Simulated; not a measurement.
# The interstitial N_i (void) in C (Fd-3m) at charge +1

Aim: the structure, spin and electronic states of N_i (void) in C (Fd-3m) with charge +1. The model is a cell of 128 host atoms with 1 N put in.

Method: plane-wave PAW DFT, PBEsol; relaxation and single points of a defect supercell at fixed charge in a uniform background.

## Step 1: Set-up

The cell holds 129 atoms: 128 C and 1 N. Its edges and angles: a = 10.052 Å, b = 10.052 Å, c = 10.052 Å, α = 60.0°, β = 60.0°, γ = 60.0°. It derives from C (space group Fd-3m). Nearest the centre at fractional (0.188, 0.688, 0.688): N129 at 0.00 Å, C61 at 1.54 Å, C55 at 1.54 Å, C31 at 1.54 Å, C63 at 1.54 Å, C54 at 1.78 Å, C56 at 1.78 Å, C62 at 1.78 Å. The cell carries charge +1.

Known beforehand: the electronic dielectric constant, 5.87, and the static one, 5.87, from a response run on this crystal (DFPT, PBEsol) at that run's own cell.

The cell's shortest repeat is 10.1 Å.

Spin is on, and the cell's moment is fixed at 2 μB.

## Step 2: Geometry, PBEsol

Random displacements of about 0.05 Å break the site symmetry at the start, so that the relaxation can reach a distorted minimum if there is one. Forces are taken at one point at (¼, ¼, ¼). The cell holds 1 electron fewer than the neutral one, with a uniform background that keeps it neutral on the whole. The moment is locked at 2 μB to get this spin state; other moments, where tried, are runs of their own.

File qp1_M2.relax/input.yaml:

```yaml
crystal:
  lattice:
    - [0.0, 1.77688093, 1.77688093]
    - [1.77688093, 0.0, 1.77688093]
    - [1.77688093, 1.77688093, 0.0]
  atoms:
    - { symbol: C, position: [0.0, 0.0, 0.0] }
    - { symbol: C, position: [0.25, 0.25, 0.25] }
  supercell: [4, 4, 4]
  defects:
    - { interstitial: { symbol: "N", position: [0.1875, 0.6875, 0.6875] } }
total_charge: 1
basis:
  ecutwfc: 420
  xc_grid: 2
hamiltonian:
  xc: pbesol
  pseudopotentials: { kind: paw, paw: { folder: soft_1 }, xc_functional: pbe }
kpoints:
  mp_grid: { grid: [1, 1, 1], shift: [0.25, 0.25, 0.25] }
magnetization:
  spin_polarized: true
  initial_magnetization: 2
  spin_locking: { lock_magnetization: hard }
scf:
  occupations: { method: fixed }
  max_iter: 100
output:
  forces: true
  charged_corrections: { epsilon: 5.87, static_epsilon: 5.87 }
relax:
  f_tol: 0.02
  max_steps: 80
  random_displacement: { amplitude: 0.05, seed: 8240 }
checkpoint:
  write: "../qp1_M2.relax.run"
  compress: false
  write_wavefunctions: true
  write_every: 100000
```

Run with:

```sh
> dft run input.yaml --threads 4 --pin off --max-ram 7536MiB --backend cpu --events-out ev --progress --plain --runs-dir out
```

Numbers of over 12 decimals in the logs are rounded to 6 here.

The program printed:

```text
[... repeated set-up lines and file paths are left out, and long positions are rounded to six places ...]
Engine: dft, aarch64-unknown-linux-gnu
Pseudopotentials: kind: paw
Pseudopotential: C, paw, valence charge 4, recommended cutoff 420 eV (normal), soft_1/C.paw
Pseudopotential: N, paw, valence charge 5, recommended cutoff 420 eV (normal), soft_1/N.paw
Functional definition: PBEsol
  exchange = pbesol_x
  correlation = pbesol_c
Crystal: 129 atoms, lattice volume = 718.100 Å³
Basis set: ecut = 420 eV, 14163 PW (Γ), exchange–correlation on 144×144×144 points (8 copies of the dense FFT grid, shifted against one another)
Bands: 388, of which v1, the nominal top of the filled ones, is band 258 counted from 1 (257 counted from 0)
Symmetry: 1 space group operations
k-points: 1
Non-local potential: C, projectors of the file, l = 0: 2, l = 1: 2, l = 2: 1
Non-local potential: N, projectors of the file, l = 0: 2, l = 1: 2, l = 2: 1
PAW form: soft (Blöchl's): semilocal exchange-correlation on the pseudo side does not see the compensation charge
PAW frozen core: C, regenerated for the run's functional, and the local potential with it (the file was generated under x = pbe(κ = 0.804, μ = 0.219515), c = pbe(β = 0.066725))
PAW frozen core: N, regenerated for the run's functional, and the local potential with it (the file was generated under x = pbe(κ = 0.804, μ = 0.219515), c = pbe(β = 0.066725))
PAW one-centre angular grid: C, 110 points (default); XC on 64 Gauss nodes
PAW one-centre angular grid: N, 110 points (default); XC on 64 Gauss nodes
Initial density: superposition of atomic densities (chi_scale 0.1, normalization cell, long waves kept (reshape's long-wave potential 0.20 eV rms))
Starting moments: Σ|m| = 2 μB on 129 of 129 sites
Initial wavefunctions: pseudopotential atomic-orbital guess
Functional: x = pbesol(κ = 0.804, μ = 0.123457), c = pbesol(β = 0.046)
SCF iter   1: F=—  HF=-31973.577892 eV  |F-HF|=—  |Δ(HF+E_count)|=         —  Δρ=7.19e-2 (↑7.10e-2 ↓7.19e-2)  dr2=1.08e2  dr2_m=6.03e-1  M=2.000 μB ∫|m|=2.002 μB  β_m=0.30  ethr=3.10e-3  ⟨swp⟩=5.0  Hψ=2628  notcnv=0  defer=246
preconditioner: auto → Resta (q_TF=auto, 2.582 Å⁻¹)  ε∞=4.3  [insulator: Δε(μ)=0.262 eV  Ē_g=17.234 eV  n_scr=180 (ndim 8)  ℏωp=31.5 eV  f_vac=0.000  ε∞_Penn≈4.3]
spin=Collinear: Resta preconditioning applied to the charge; magnetization (m = ρ↑ − ρ↓) channel mixes plain (no charge-response kernel on spin).
SCF iter   2: F=—  HF=-31954.366239 eV  |F-HF|=—  |Δ(HF+E_count)|=    1.92e1  Δρ=5.21e-2 (↑5.21e-2 ↓5.16e-2)  dr2=5.45e1  dr2_m=4.75e-1  M=2.000 μB ∫|m|=2.006 μB  β_m=0.65  ethr=3.10e-3  ⟨swp⟩=4.0  Hψ=1327  notcnv=0  defer=251
SCF iter   3: F=—  HF=-31934.219968 eV  |F-HF|=—  |Δ(HF+E_count)|=    2.01e1  Δρ=1.25e-2 (↑1.25e-2 ↓8.55e-3)  dr2=3.30e0  dr2_m=8.61e-2  M=2.000 μB ∫|m|=2.087 μB  β_m=0.58  ethr=3.10e-3  ⟨swp⟩=3.5  Hψ=1198  notcnv=0  defer=255
SCF iter   4: F=—  HF=-31933.666548 eV  |F-HF|=—  |Δ(HF+E_count)|=   5.53e-1  Δρ=3.96e-3 (↑3.96e-3 ↓2.83e-3)  dr2=1.22e-1  dr2_m=1.27e-2  M=2.000 μB ∫|m|=2.075 μB  β_m=0.78  ethr=6.39e-4  ⟨swp⟩=4.5  Hψ=1207  notcnv=0  defer=254
SCF iter   5: F=—  HF=-31933.750881 eV  |F-HF|=—  |Δ(HF+E_count)|=   8.43e-2  Δρ=9.75e-4 (↑9.75e-4 ↓7.44e-4)  dr2=1.50e-2  dr2_m=3.98e-4  M=2.000 μB ∫|m|=2.077 μB  β_m=0.76  ethr=2.35e-5  ⟨swp⟩=3.0  Hψ=1185  notcnv=0  defer=256
SCF iter   6: F=—  HF=-31933.753699 eV  |F-HF|=—  |Δ(HF+E_count)|=   2.82e-3  Δρ=3.48e-4 (↑3.48e-4 ↓1.87e-4)  dr2=8.45e-4  dr2_m=1.58e-4  M=2.000 μB ∫|m|=2.078 μB  β_m=0.76  ethr=2.90e-6  ⟨swp⟩=3.0  Hψ=1056  notcnv=0  defer=256
SCF iter   7: F=—  HF=-31933.753409 eV  |F-HF|=—  |Δ(HF+E_count)|=   2.89e-4  Δρ=1.05e-4 (↑1.05e-4 ↓5.59e-5)  dr2=5.44e-5  dr2_m=1.58e-5  M=2.000 μB ∫|m|=2.079 μB  β_m=0.88  ethr=1.64e-7  ⟨swp⟩=2.0  Hψ=1167  notcnv=0  defer=256
SCF iter   8: F=—  HF=-31933.753453 eV  |F-HF|=—  |Δ(HF+E_count)|=   4.41e-5  Δρ=4.58e-5 (↑4.58e-5 ↓1.53e-5)  dr2=1.51e-5  dr2_m=3.63e-6  M=2.000 μB ∫|m|=2.079 μB  β_m=0.83  ethr=1.94e-9  ⟨swp⟩=4.0  Hψ=1908  notcnv=0
SCF iter   9: F=—  HF=-31933.753452 eV  |F-HF|=—  |Δ(HF+E_count)|=   8.92e-7  Δρ=1.64e-5 (↑1.64e-5 ↓4.40e-6)  dr2=1.14e-6  dr2_m=5.62e-7  M=2.000 μB ∫|m|=2.079 μB  β_m=0.92  ethr=1.94e-9  ⟨swp⟩=4.0  Hψ=1831  notcnv=0
SCF iter  10: F=-31933.753452 eV  HF=-31933.753453 eV  |F-HF|=1.48e-7  |Δ(HF+E_count)|=   1.18e-7  Δρ=7.15e-6 (↑7.15e-6 ↓1.97e-6)  dr2=2.56e-7  dr2_m=1.01e-7  M=2.000 μB ∫|m|=2.079 μB  ethr=2.21e-10  ⟨swp⟩=3.0  Hψ=1358  notcnv=0
SCF 1 converged in 10 iterations: F = -31933.753452 eV  dr2 = 2.56e-7
  greatest PAW one-centre occupation: 0.916 electrons in one spin orbital (limit 2), on the N atom at site 128 (counted from 0), in its partial waves of l = 0
relax step   1: F+E_penalty+E_count = -31933.75345241 eV  Δ(F+E_penalty+E_count) = +0.000e0 eV  max|allowed force component| = 8.434e0 eV/Å  Δτ_max = 0.0000 Å  (10 SCF iters, dr2 threshold 1.00e-5 eV, accepted)
[... the SCF cycles and remarks between the steps are left out from here to the last step ...]
relax step   2: F+E_penalty+E_count = -31941.34397661 eV  Δ(F+E_penalty+E_count) = -7.591e0 eV  max|allowed force component| = 4.444e0 eV/Å  Δτ_max = 0.0864 Å  (6 SCF iters, dr2 threshold 1.00e-4 eV, accepted)
relax step   3: F+E_penalty+E_count = -31943.33613195 eV  Δ(F+E_penalty+E_count) = -1.992e0 eV  max|allowed force component| = 5.151e0 eV/Å  Δτ_max = 0.2000 Å  (9 SCF iters, dr2 threshold 1.00e-4 eV, accepted)
relax step   4: F+E_penalty+E_count = -31944.38952311 eV  Δ(F+E_penalty+E_count) = -1.053e0 eV  max|allowed force component| = 5.407e0 eV/Å  Δτ_max = 0.2000 Å  (6 SCF iters, dr2 threshold 1.00e-4 eV, accepted)
relax step   5: F+E_penalty+E_count = -31946.31493858 eV  Δ(F+E_penalty+E_count) = -1.925e0 eV  max|allowed force component| = 6.922e0 eV/Å  Δτ_max = 0.1956 Å  (7 SCF iters, dr2 threshold 1.00e-4 eV, accepted)
relax step   6: F+E_penalty+E_count = -31948.62808400 eV  Δ(F+E_penalty+E_count) = -2.313e0 eV  max|allowed force component| = 6.894e0 eV/Å  Δτ_max = 0.1953 Å  (7 SCF iters, dr2 threshold 1.00e-4 eV, accepted)
relax step   7: F+E_penalty+E_count = -31949.92993228 eV  Δ(F+E_penalty+E_count) = -1.302e0 eV  max|allowed force component| = 6.244e0 eV/Å  Δτ_max = 0.1952 Å  (6 SCF iters, dr2 threshold 1.00e-4 eV, accepted)
relax step   8: F+E_penalty+E_count = -31950.50471573 eV  Δ(F+E_penalty+E_count) = -5.748e-1 eV  max|allowed force component| = 3.718e0 eV/Å  Δτ_max = 0.2000 Å  (7 SCF iters, dr2 threshold 1.00e-4 eV, accepted)
relax step   9: F+E_penalty+E_count = -31950.71884927 eV  Δ(F+E_penalty+E_count) = -2.141e-1 eV  max|allowed force component| = 1.372e0 eV/Å  Δτ_max = 0.1027 Å  (6 SCF iters, dr2 threshold 1.00e-4 eV, accepted)
relax step  10: F+E_penalty+E_count = -31950.81940363 eV  Δ(F+E_penalty+E_count) = -1.006e-1 eV  max|allowed force component| = 6.258e-1 eV/Å  Δτ_max = 0.2000 Å  (7 SCF iters, dr2 threshold 1.00e-4 eV, accepted)
relax step  11: F+E_penalty+E_count = -31950.83947598 eV  Δ(F+E_penalty+E_count) = -2.007e-2 eV  max|allowed force component| = 3.315e-1 eV/Å  Δτ_max = 0.1442 Å  (7 SCF iters, dr2 threshold 5.33e-5 eV, accepted)
relax step  12: F+E_penalty+E_count = -31950.83961217 eV  Δ(F+E_penalty+E_count) = -1.362e-4 eV  max|allowed force component| = 3.172e-1 eV/Å  Δτ_max = 0.2000 Å  (8 SCF iters, dr2 threshold 2.29e-5 eV, accepted)
relax step  13: F+E_penalty+E_count = -31950.83914837 eV  Δ(F+E_penalty+E_count) = +4.638e-4 eV  max|allowed force component| = 1.934e-1 eV/Å  Δτ_max = 0.1863 Å  (8 SCF iters, dr2 threshold 2.82e-5 eV, rejected (line search))
relax step  14: F+E_penalty+E_count = -31950.84871162 eV  Δ(F+E_penalty+E_count) = -9.099e-3 eV  max|allowed force component| = 7.965e-2 eV/Å  Δτ_max = 0.0516 Å  (9 SCF iters, accepted)
relax step  15: F+E_penalty+E_count = -31950.84905327 eV  Δ(F+E_penalty+E_count) = -3.417e-4 eV  max|allowed force component| = 5.461e-2 eV/Å  Δτ_max = 0.0056 Å  (6 SCF iters, accepted)
relax step  16: F+E_penalty+E_count = -31950.84940834 eV  Δ(F+E_penalty+E_count) = -3.551e-4 eV  max|allowed force component| = 6.901e-2 eV/Å  Δτ_max = 0.0030 Å  (6 SCF iters, accepted)
relax step  17: F+E_penalty+E_count = -31950.84898661 eV  Δ(F+E_penalty+E_count) = +4.217e-4 eV  max|allowed force component| = 2.062e-1 eV/Å  Δτ_max = 0.0040 Å  (5 SCF iters, dr2 threshold 2.24e-6 eV, rejected (line search))
relax step  18: F+E_penalty+E_count = -31950.84945795 eV  Δ(F+E_penalty+E_count) = -4.961e-5 eV  max|allowed force component| = 2.720e-2 eV/Å  Δτ_max = 0.0020 Å  (6 SCF iters, accepted)
SCF iter   1: F=—  HF=-31950.850180 eV  |F-HF|=—  |Δ(HF+E_count)|=         —  Δρ=3.54e-5 (↑3.05e-5 ↓3.54e-5)  dr2=1.51e-5  dr2_m=3.59e-6  M=2.000 μB ∫|m|=2.061 μB  β_m=0.30  ethr=3.35e-8  ⟨swp⟩=4.5  Hψ=1463  notcnv=0  defer=242
SCF iter   2: F=—  HF=-31950.849468 eV  |F-HF|=—  |Δ(HF+E_count)|=   7.12e-4  Δρ=2.17e-5 (↑2.17e-5 ↓1.75e-5)  dr2=2.40e-6  dr2_m=1.49e-6  M=2.000 μB ∫|m|=2.061 μB  β_m=0.40  ethr=2.92e-9  ⟨swp⟩=2.0  Hψ=1305  notcnv=0  defer=242
SCF iter   3: F=—  HF=-31950.849468 eV  |F-HF|=—  |Δ(HF+E_count)|=   4.63e-7  Δρ=1.17e-5 (↑1.17e-5 ↓9.97e-6)  dr2=6.48e-7  dr2_m=4.92e-7  M=2.000 μB ∫|m|=2.061 μB  β_m=0.55  ethr=4.65e-10  ⟨swp⟩=2.0  Hψ=1050  notcnv=0  defer=242
iter 4 did not close the SCF: its close was put off for a magnetic moment that had not settled (scf_convergence_deferred on its scf_iter line)
SCF iter   4: F=-31950.849468 eV  HF=-31950.849468 eV  |F-HF|=8.27e-9  |Δ(HF+E_count)|=   3.24e-7  Δρ=2.59e-6 (↑1.50e-6 ↓2.59e-6)  dr2=3.62e-8  dr2_m=1.86e-8  M=2.000 μB ∫|m|=2.061 μB  β_m=0.67  ethr=1.94e-11  ⟨swp⟩=2.0  Hψ=2351  notcnv=0
SCF iter   5: F=-31950.849469 eV  HF=-31950.849469 eV  |F-HF|=4.44e-10  |Δ(HF+E_count)|=   1.13e-8  Δρ=6.34e-7 (↑2.79e-7 ↓6.34e-7)  dr2=1.96e-9  dr2_m=9.61e-10  M=2.000 μB ∫|m|=2.061 μB  ethr=7.02e-12  ⟨swp⟩=1.0  Hψ=1838  notcnv=0
SCF 19 converged in 5 iterations: F = -31950.849469 eV  dr2 = 1.96e-9
relax step  19: F+E_penalty+E_count = -31950.84946851 eV  Δ(F+E_penalty+E_count) = -1.056e-5 eV  max|allowed force component| = 1.327e-2 eV/Å  Δτ_max = 0.0007 Å  (5 SCF iters, accepted)
NSCF: frozen V_eff on 1 k-points
the band table was solved once a step of the walk had ended and its energy, with any forces and stress, was formed, with the checks that follow a solve (3490 applications of the Hamiltonian). They found nothing against the state; [...]
SCF converged after 5 iterations
Magnetization: 2.0000 μB (259.0000 up, 257.0000 down)
Absolute magnetization: 2.0651 μB (∫|ρ↑−ρ↓|, with the PAW one-centre terms)
Spin contamination: 0.0040 ħ² per cell (⟨S²⟩ above its minimum at these occupations)
Per-site moments (μB) at R_I (Å): [(0.0010003, 0.633913), (0.000284086, 0.632753), (0.000739484, 0.633258), [... 126 left out ...]
Free energy (F): -31950.849469 eV
Harris-Foulkes:  -31950.849469 eV  (|F-HF|=4.44e-10)
Internal energy: -31950.849469 eV  (E = F + TS)
E sigma→0 (E₀):  -31950.849469 eV
Fermi energy:    13.436514 (↑ 13.436514, ↓ 13.413011) eV
--- Per-component energies (eV) ---
  E_band       = 2332.652105
  E_kinetic    = 11680.452892
  E_local      = -7163.580653  (includes V_loc(G=0)·N_el)
  E_nonlocal   = 2980.182075
  E_hartree    = 1729.369509
  E_xc         = -6130.692595
  E_vxc        = -7597.168045  (∫ρ·V_xc dr)
  E_paw        = -12426.246738  (= ΣΔE_a)
  E_vpaw       = -1025.977027  (= ΣTr[D̂ρ^β])
  E_aug_tail   = 0.003578  (compensation charges beyond the density's cutoff)
  E_ewald      = -22623.066497
  E_core_change = 2.728961  (= ΣΔE_core)
  E_smearing   = -0.000000  (= −TS)
  E_closure    = 0.000000  (closes the sum)
  E_deformation_potential = 21.960892  (in the stress; not in F)
  Σ components = -31950.849469   (vs F -31950.849469, Δ=0.00e0)
--- Forces (eV/Å), atoms counted from 1 ---
  atom   1  C      0.00014516     0.00026479     0.00021897
  atom   2  C      0.00034282     0.00004561    -0.00005527
  [... 27 atoms left out ...]
  atom  30  C     -0.00057272    -0.00008529     0.00019873
  atom  31  C      0.00050356    -0.00070191     0.00056871
  atom  32  C      0.00035260     0.00065945    -0.00013121
  [... 21 atoms left out ...]
  atom  54  C      0.00265815     0.00508036    -0.00519523
  atom  55  C     -0.00517093     0.00532770    -0.00880036
  atom  56  C     -0.00023464    -0.00010425     0.00135868
  [... 4 atoms left out ...]
  atom  61  C     -0.00182990    -0.00007686    -0.00037984
  atom  62  C     -0.00042846    -0.00030892     0.00010482
  atom  63  C      0.00077972    -0.00064684     0.00079263
  [... 65 atoms left out ...]
  atom 129  N      0.00079743    -0.01014830     0.01327164
  max |Σ_I F_I| component: 1.68e-5 eV/Å
--- Charged-cell corrections in eV (Makov–Payne, q = +1.000 e, ε = 5.870) ---
  F (periodic)     = -31950.849469  (uncorrected; the corrections below are reported, never added to it)
  E_corr1          = +0.395605  (monopole, q²α_M/2εL)
  F Makov-Payne    = -31950.453864  (F + E_corr1; no measured alignment; for a localised charge, not one spread in a band: unchecked)
  no potential alignment in this run, which stands beside a crystal: run the host's input off dft write-host-input, and read the two finished runs by dft place-levels (neither reads a slab, a wire or a sheet, whose cell leaves a vacuum)
--- Band table (eV) ---
  k-point 0 ↑: bands = ["-9.8445", "-7.7820", "-7.0669", "-6.8696", [... 380 left out ...] "24.5806", "24.5903", "24.5981", "24.6385"]
  k-point 0 ↓: bands = ["-9.1682", "-7.7215", "-7.0223", "-6.8055", [... 380 left out ...] "24.5984", "24.6051", "24.6126", "24.6552"]
--- Relaxed structure (19 steps of the walk, 17 accepted, 0 SCFs on fresh bases) ---
  F+E_penalty+E_count = -31950.84946851 eV   max|allowed force component| = 1.327e-2 eV/Å
  atoms:
    - { symbol: C, position: [-0.000686, 0.000447, 0.000704] }
    - { symbol: C, position: [0.061833, 0.062947, 0.063186] }
    [... 27 atoms left out ...]
    - { symbol: C, position: [0.063917, 0.812749, 0.560144] }
    - { symbol: C, position: [0.001319, 0.748219, 0.751906] }
    - { symbol: C, position: [0.061933, 0.811966, 0.814555] }
    [... 21 atoms left out ...]
    - { symbol: C, position: [0.330306, 0.577156, 0.511607] }
    - { symbol: C, position: [0.231364, 0.479369, 0.803104] }
    - { symbol: C, position: [0.310326, 0.559864, 0.832459] }
    [... 4 atoms left out ...]
    - { symbol: C, position: [0.251422, 0.766021, 0.480410] }
    - { symbol: C, position: [0.312893, 0.813775, 0.560378] }
    - { symbol: C, position: [0.248505, 0.749399, 0.752818] }
    [... 65 atoms left out ...]
    - { symbol: N, position: [0.277403, 0.565550, 0.657401] }
```

Wall time 11 min (4 threads of Arm Neoverse V1, shared host); peak memory 3.3 GiB; 45 min of CPU time.

Step by step:

| step | energy less that of the first step (eV) | largest force component (eV/Å) |
| --- | --- | --- |
| 1 | 0.0000 | 8.4336 |
| 2 | -7.5905 | 4.4444 |
| 3 | -9.5827 | 5.1513 |
| 4 | -10.6361 | 5.4072 |
| 5 | -12.5615 | 6.9224 |
| 6 | -14.8746 | 6.8945 |
| 7 | -16.1765 | 6.2442 |
| 8 | -16.7513 | 3.7184 |
| 9 | -16.9654 | 1.3721 |
| 10 | -17.0660 | 0.6258 |
| 11 | -17.0860 | 0.3315 |
| 12 | -17.0862 | 0.3172 |
| 13 | -17.0857 | 0.1934 |
| 14 | -17.0953 | 0.0796 |
| 15 | -17.0956 | 0.0546 |
| 16 | -17.0960 | 0.0690 |
| 17 | -17.0955 | 0.2062 |
| 18 | -17.0960 | 0.0272 |
| 19 | -17.0960 | 0.0133 |

Relaxation steps 13, 17 were tried and not accepted.

The atoms that moved most (Å, from the sites as typed, ahead of the random displacement, the mean shift of all atoms taken out):

| atom | dx | dy | dz | length |
| --- | --- | --- | --- | --- |
| N129 | -1.080 | 0.421 | -0.226 | 1.181 |
| C55 | 0.231 | 0.241 | -0.277 | 0.434 |
| C54 | -0.257 | -0.239 | 0.233 | 0.421 |
| C61 | -0.025 | -0.133 | 0.126 | 0.185 |
| C56 | 0.123 | 0.122 | -0.032 | 0.177 |
| C24 | 0.103 | 0.033 | -0.111 | 0.155 |
| C85 | -0.098 | -0.033 | 0.095 | 0.141 |
| C48 | 0.025 | 0.071 | -0.080 | 0.109 |

The largest force component ends at 0.0133 eV/Å, within the tolerance of 0.02 eV/Å. The energy fell by 17.10 eV, counted from the randomly displaced start.

Neighbours of N129 at the end:

| atom | distance (Å) |
| --- | --- |
| C54 | 1.247 |
| C55 | 1.251 |
| C61 | 1.910 |
| C56 | 1.916 |
| C24 | 2.077 |
| C85 | 2.118 |
| C53 | 2.255 |
| C48 | 2.268 |
| C63 | 2.319 |
| C62 | 2.326 |

Among the bonds that opened: C54–C55 1.54 to 2.39 Å.

Among the atoms that came to bonding distance: C54–N129 1.25 Å (from 1.78).

(Continued in part 2 of 2.)

[Logs are printed without paths, hosts, clocks, repeated set-up lines and the standing remarks that a program may print on its own settings, such as how far it seeks lower states.]

[Hosts, paths, dates, database ids (printed as entryN), source tags and the programs' standing remarks are cut or masked in the printed files.]

[A defect's name tells the site on which it was built; relaxed atoms can leave that site.]

[For some hosts the program warned that the k-mesh of the response run may be too coarse for force constants and the static dielectric constant; such warnings are not shown here.]
